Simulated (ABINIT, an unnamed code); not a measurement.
# Quasiparticle gap of Ca2Ge (Fm-3m) in ABINIT, part 2 of 2

Wanted: ground state, empty states, screening and self-energy for Ca2Ge (Fm-3m).

ABINIT 10.8.3.22 (patched build); LDA and many-body steps on it, plane waves. Known limits of the many-body steps: not at the basis limit; exchange with frozen shells missing; mesh may overstate the screening; no spin-orbit coupling; coarse k mesh.

So far. Step 2 (Ground state): The gap is direct, at (0.500, 0.500, 0.000). Step 3 (Empty states on the mesh, 2×2×2 mesh, 68 bands): On this mesh the gap is 0.548 eV.

## 4. Screening, 2×2×2 mesh, 62 bands, screening to 98 eV

The RPA dielectric matrix is built and inverted for each q.

This step: RPA screening on LDA, plane waves, norm-conserving pseudopotentials.

run.abi reads:

```
acell 3*1.0 Angstrom
rprim 
  -0.000000000000 3.593705330000 3.593705330000
  3.593705330000 -0.000000000000 3.593705330000
  3.593705330000 3.593705330000 -0.000000000000
ntypat 2
znucl 20 32
natom 3
typat 1 1 2
xred 
  0.750000000000 0.750000000000 0.750000000000
  0.250000000000 0.250000000000 0.250000000000
  0.000000000000 0.000000000000 0.000000000000
pp_dirpath "pseudos"
pseudos "Ca.upf, Ge.upf"
ecut 35
ngkpt 2 2 2
nshiftk 1
shiftk 0 0 0
kptopt 1
chksymbreak 0
istwfk *1
occopt 1
irdwfk 1
optdriver 3
nband 62
ecuteps 3.6
inclvkb 2
awtr 1
symchi 1
indata_prefix "in"
outdata_prefix "out"
tmpdata_prefix "tmp"
```

Run with:

```sh
$ abinit run.abi > log
```

Numbers of over 12 decimals in the logs are rounded to 6 here.

The log of the run:

```text
.Version 10.8.3.22 of ABINIT. v10.8.2 released Aug 2026.

 Symmetries : space group Fm -3 m (#225); Bravais cF (face-center cubic)
[... echo of the input left out ...]
== DATASET  1 ==================================================================
-   mpi_nproc: 1, omp_nthreads: -1 (-1 if OMP is not activated)

--- !DatasetInfo
iteration_state: {dtset: 1, }
dimensions: {natom: 3, nkpt: 3, mband: 62, nsppol: 1, nspinor: 1, nspden: 1, mpw: 6230, }
cutoff_energies: {ecut:  35.0, pawecutdg:  -1.0, }
electrons: {nelect:   3.40000000E+01, charge:   0.00000000E+00, occopt:   1.00000000E+00, tsmear:   1.00000000E-02, }

 SCREENING: Calculation of the susceptibility and dielectric matrices

 Based on a program developped by R.W. Godby, V. Olevano, G. Onida, and L. Reining.
 Incorporated in ABINIT by V. Olevano, G.-M. Rignanese, and M. Torrent.
.Using double precision arithmetic ; gwpc =  8

[... cell and pseudopotentials left out ...]
--------------------------------------------------------------------------------

 ==== K-mesh for the wavefunctions ====
 Number of points in the irreducible wedge :     3
[... list of points left out ...]
 Together with 48 symmetry operations and time-reversal symmetry
 yields     8 points in the full Brillouin Zone.

 ==== Q-mesh for the screening function ====
 Number of points in the irreducible wedge :     3
[... list of points left out ...]
 Together with 48 symmetry operations and time-reversal symmetry
 yields     8 points in the full Brillouin Zone.

 setmesh: FFT mesh size selected  =    36x   36x   36
          total number of points  =        46656

 vcoul_init : cutoff-mode = AUXILIARY_FUNCTION
 q-points for optical limit:   1
     1)      0.000010    0.000020    0.000030

- screening: taking advantage of time-reversal symmetry
- Maximum band index for partially occupied states nbvw = 17
- Remaining bands to be divided among processors   nbcw = 45
- Number of bands treated by each node ~45

 Number of electrons calculated from density =   34.0000; Expected =   34.0000
 average of density, n =  0.054278
 r_s =    1.6384
 omega_plasma =   22.4734 [eV]

 calculating chi0 at frequencies [eV] :
  1    0.000000E+00    0.000000E+00
  2    0.000000E+00    2.247336E+01

--------------------------------------------------------------------------------
  q-point number  1        q = ( 0.000000, 0.000000, 0.000000) [r.l.u.]
--------------------------------------------------------------------------------
[... chi0 elements left out ...]
 For q-point:  0.000010 0.000020 0.000030
  dielectric constant =  63.2421
  dielectric constant without local fields =  83.8069

  Average fulfillment of the sum rule on Im[epsilon] for q-point    1 :     41.48  [%]
[... wings left out ...]
  q-point number  2        q = ( 0.500000, 0.000000, 0.000000) [r.l.u.]
--------------------------------------------------------------------------------
[... chi0 elements left out ...]
  Average fulfillment of the sum rule on Im[epsilon] for q-point    2 :     47.63  [%]

 [... 1 further q-points ...]
```

This step gave:

* ε∞ with local fields, on this mesh, along the program's q direction: 63.24
* the same without local fields: 83.81
* plasma frequency: 22.47 eV
* plane waves in the screening matrix: 181

Local fields lower ε∞ by 25 %. On a Γ-centred mesh this coarse the value itself is usually too large, while a short band sum pulls it down.

## 5. Self-energy, 2×2×2 mesh, 62 bands, screening to 98 eV

The self-energy is evaluated for the states that the input lists, and the levels follow from it, in one-shot runs by the linearised quasiparticle equation.

This step: G0W0 on LDA, plane waves, norm-conserving pseudopotentials.

run.abi, as its differences from that of step 4:

```diff
@@ -24,8 +24,17 @@
 irdwfk 1
-optdriver 3
+optdriver 4
 nband 62
+gwcalctyp 0
+ecutsigx 35
+symsigma 1
+nkptgw 2
+kptgw 
+  0.5000000000 0.5000000000 0.0000000000
+  0.0000000000 0.0000000000 0.0000000000
+bdgw 
+  16 19
+  15 20
 ecuteps 3.6
-inclvkb 2
-awtr 1
-symchi 1
+irdscr 1
+ppmodel 1
 indata_prefix "in"
```

Run with:

```sh
$ abinit run.abi > log
```

The log of the run:

```text
.Version 10.8.3.22 of ABINIT. v10.8.2 released Aug 2026.

 Symmetries : space group Fm -3 m (#225); Bravais cF (face-center cubic)
[... echo of the input left out ...]
== DATASET  1 ==================================================================
-   mpi_nproc: 1, omp_nthreads: -1 (-1 if OMP is not activated)

--- !DatasetInfo
iteration_state: {dtset: 1, }
dimensions: {natom: 3, nkpt: 3, mband: 62, nsppol: 1, nspinor: 1, nspden: 1, mpw: 6230, }
cutoff_energies: {ecut:  35.0, pawecutdg:  -1.0, }
electrons: {nelect:   3.40000000E+01, charge:   0.00000000E+00, occopt:   1.00000000E+00, tsmear:   1.00000000E-02, }

 SIGMA: Calculation of the GW corrections

 Based on a program developped by R.W. Godby, V. Olevano, G. Onida, and L. Reining.
 Incorporated in ABINIT by V. Olevano, G.-M. Rignanese, and M. Torrent.
.Using double precision arithmetic ; gwpc =  8

[... cell and pseudopotentials left out ...]
--------------------------------------------------------------------------------

 ==== K-mesh for the wavefunctions ====
 Number of points in the irreducible wedge :     3
[... list of points left out ...]
 Together with 48 symmetry operations and time-reversal symmetry
 yields     8 points in the full Brillouin Zone.

 ==== Q-mesh for screening function ====
 Number of points in the irreducible wedge :     3
[... list of points left out ...]
 Together with 48 symmetry operations and time-reversal symmetry
 yields     8 points in the full Brillouin Zone.

 vcoul_init : cutoff-mode = AUXILIARY_FUNCTION
 q-points for optical limit:   1
     1)      0.000010    0.000020    0.000030
 setmesh: FFT mesh size selected  =    54x   54x   54
          total number of points  =       157464

 Number of electrons calculated from density =   34.0000; Expected =   34.0000
 average of density, n =  0.054278
 r_s =    1.6384
 omega_plasma =   22.4734 [eV]

 === KS Band Gaps ===
  >>>> For spin  1
   Minimum direct gap =   0.5482 [eV], located at k-point      :   0.5000  0.5000  0.0000
   Fundamental gap    =   0.5482 [eV], Top of valence bands at :   0.5000  0.5000  0.0000
                                       Bottom of conduction at :   0.5000  0.5000  0.0000
 SIGMA fundamental parameters:
 PLASMON POLE MODEL  1
 number of plane-waves for SigmaX                 6183
 number of plane-waves for SigmaC and W            181
 number of plane-waves for wavefunctions          6183
 number of bands                                    62
 number of independent spin polarizations            1
 number of spinorial components                      1
 number of k-points in IBZ                           3
 number of q-points in IBZ                           3
 number of symmetry operations                      48
 number of k-points in BZ                            8
 number of q-points in BZ                            8
 number of frequencies for dSigma/dE                 9
 frequency step for dSigma/dE [eV]                0.25
 number of omega for Sigma on real axis              0
 max omega for Sigma on real axis  [eV]           0.00
 zcut for avoiding poles [eV]                     0.10

 EPSILON^-1 parameters (SCR file):
 dimension of the eps^-1 matrix on file            181
 dimension of the eps^-1 matrix used               181
 number of plane-waves for wavefunctions          6183
 number of bands                                    62
 number of q-points in IBZ                           3
 number of frequencies                               2
 number of real frequencies                          1
 number of imag frequencies                          1

 matrix elements of self-energy operator (all in [eV])

 Perturbative Calculation

--- !SelfEnergy_ee
iteration_state: {dtset: 1, }
kpoint     : [   0.500,    0.500,    0.000, ]
spin       : 1
KS_gap     :    0.548
QP_gap     :    1.151
Delta_QP_KS:    0.603
data: !SigmaeeData |
     Band     E0 <VxcDFT>   SigX SigC(E0)      Z dSigC/dE  Sig(E)    E-E0       E
       16   3.440 -10.703 -12.366   1.687   0.772  -0.296 -10.685   0.019   3.458
       17   3.440 -10.703 -12.366   1.687   0.772  -0.296 -10.685   0.019   3.458
       18   3.988  -8.170  -3.892  -3.485   0.785  -0.275  -7.548   0.621   4.609
       19   5.084 -10.729  -5.225  -3.951   0.775  -0.291  -9.526   1.203   6.287

--- !SelfEnergy_ee
iteration_state: {dtset: 1, }
kpoint     : [   0.000,    0.000,    0.000, ]
spin       : 1
KS_gap     :    1.561
QP_gap     :    1.862
Delta_QP_KS:    0.301
data: !SigmaeeData |
     Band     E0 <VxcDFT>   SigX SigC(E0)      Z dSigC/dE  Sig(E)    E-E0       E
       15   3.044 -10.949 -11.991   1.441   0.769  -0.300 -10.642   0.307   3.351
       16   3.044 -10.949 -11.991   1.441   0.769  -0.300 -10.642   0.307   3.351
       17   3.044 -10.949 -11.991   1.441   0.769  -0.300 -10.642   0.307   3.351
       18   4.606  -9.138  -4.890  -3.474   0.784  -0.275  -8.530   0.607   5.213
       19   5.251 -11.827  -5.754  -4.130   0.770  -0.299 -10.332   1.495   6.746
       20   5.251 -11.827  -5.754  -4.130   0.770  -0.299 -10.332   1.495   6.746

== END DATASET(S) ==============================================================
================================================================================

 -outvars: echo values of variables after computation  --------
           etotal      0.0000000000E+00
            nband          62
             nkpt           3
          spgroup         225
 [... the other variables as echoed above ...]

 Calculation completed.
```

This step gave:

```
G0W0 gap on the points computed              : 1.151 eV
starting gap on the mesh                     : 0.5483 eV
k of the valence top                         : 0.5, 0.5, 0
k of the conduction bottom                   : 0.5, 0.5, 0
Z at the valence top                         : 0.772
Z at the conduction bottom                   : 0.785
least direct G0W0 gap on the computed points : 1.151 eV
```

The gap on the mesh goes from 0.55 eV to 1.15 eV, a correction of +0.60 eV.

Limits: finite bands, cutoff and mesh; exchange with frozen shells missing; no spin-orbit coupling; coarse k mesh. v1 is the top filled band, c1 the lowest empty one. The levels before and after the correction (eV, zero at the valence-band top of each column):

```
           conduction bottom  valence top
Kohn-Sham               0.55         0.00
     G0W0               1.15         0.00
```

```
                       level  energy (eV)
Kohn-Sham  (0.5 0.5 0) v2-v1        0.000
Kohn-Sham     (0.5 0.5 0) c1        0.548
Kohn-Sham     (0.5 0.5 0) c2        1.644
     G0W0  (0.5 0.5 0) v2-v1        0.000
     G0W0     (0.5 0.5 0) c1        1.151
     G0W0     (0.5 0.5 0) c2        2.829
```

## 7. Results

* LDA gap: 0.55 eV, direct
* G0W0 gap on the mesh: 1.15 eV
* GW settings: 2×2×2 mesh, 62 bands, screening to 98 eV, Godby-Needs plasmon pole
* known limits: not at the basis limit; exchange with frozen shells missing; mesh may overstate the screening; no spin-orbit coupling; coarse k mesh

What this shows: G0W0 moves the gap on the mesh from 0.55 eV to 1.15 eV (+0.60 eV), with Z of 0.77 and 0.79 at the edges. Local fields lower the RPA ε∞ on this mesh from 83.81 to 63.24; a Γ-centred mesh this coarse tends to raise both, most where the direct gap is narrow, while a short band sum lowers them. Only 2 of the mesh's irreducible points were corrected, so a valley elsewhere could overtake. The dearest step here is «ground state». Bands and cutoff are finite, so the gap is not at the basis limit. The miss can reach some tenths of an eV and take either sign; the mesh is an error of its own. In the G0W0 run levels were corrected at 2 k points alone, so a gap called «on the mesh» is the least over those, and an edge elsewhere would be missed. The 2×2×2 mesh is coarse for this cell, which bears on the long-range parts of exchange and screening. The norm-conserving file of at least one element keeps a d shell over frozen s and p shells of the same row. Exchange with those shells is missing from the self-energy, an error of 0.3 to 0.9 eV in cases checked, whose sign depends on which edge lies on those atoms. The RPA ε∞ on this mesh reaches over 25; with a narrow direct gap a coarse mesh can overstate it, and the correction is then too small. The many-body steps are scalar-relativistic: spin-orbit coupling is not in them.

[Paths, hosts, dates, memory and timing lines, banners, echoed tables and standing remarks are left out of the program output.]

[Logs are printed without paths, hosts, clocks, repeated set-up lines and the standing remarks that a program may print on its own settings, such as how far it seeks lower states.]

[Runs of the session that timed out or met a known fault of the program may be left out.]

[Hosts, paths, dates, database ids (printed as entryN), source tags and the programs' standing remarks are cut or masked in the printed files.]

[G0W0 gaps are taken among the corrected bands and points alone; a level outside them can change the order at an edge.]

[Where the unnamed code stands beside ABINIT at settings called matched, ABINIT's density can come from a denser mesh and the files from another edition; pairs whose starting gaps differed by over 0.03 eV were left out, so agreement reads better than it is.]
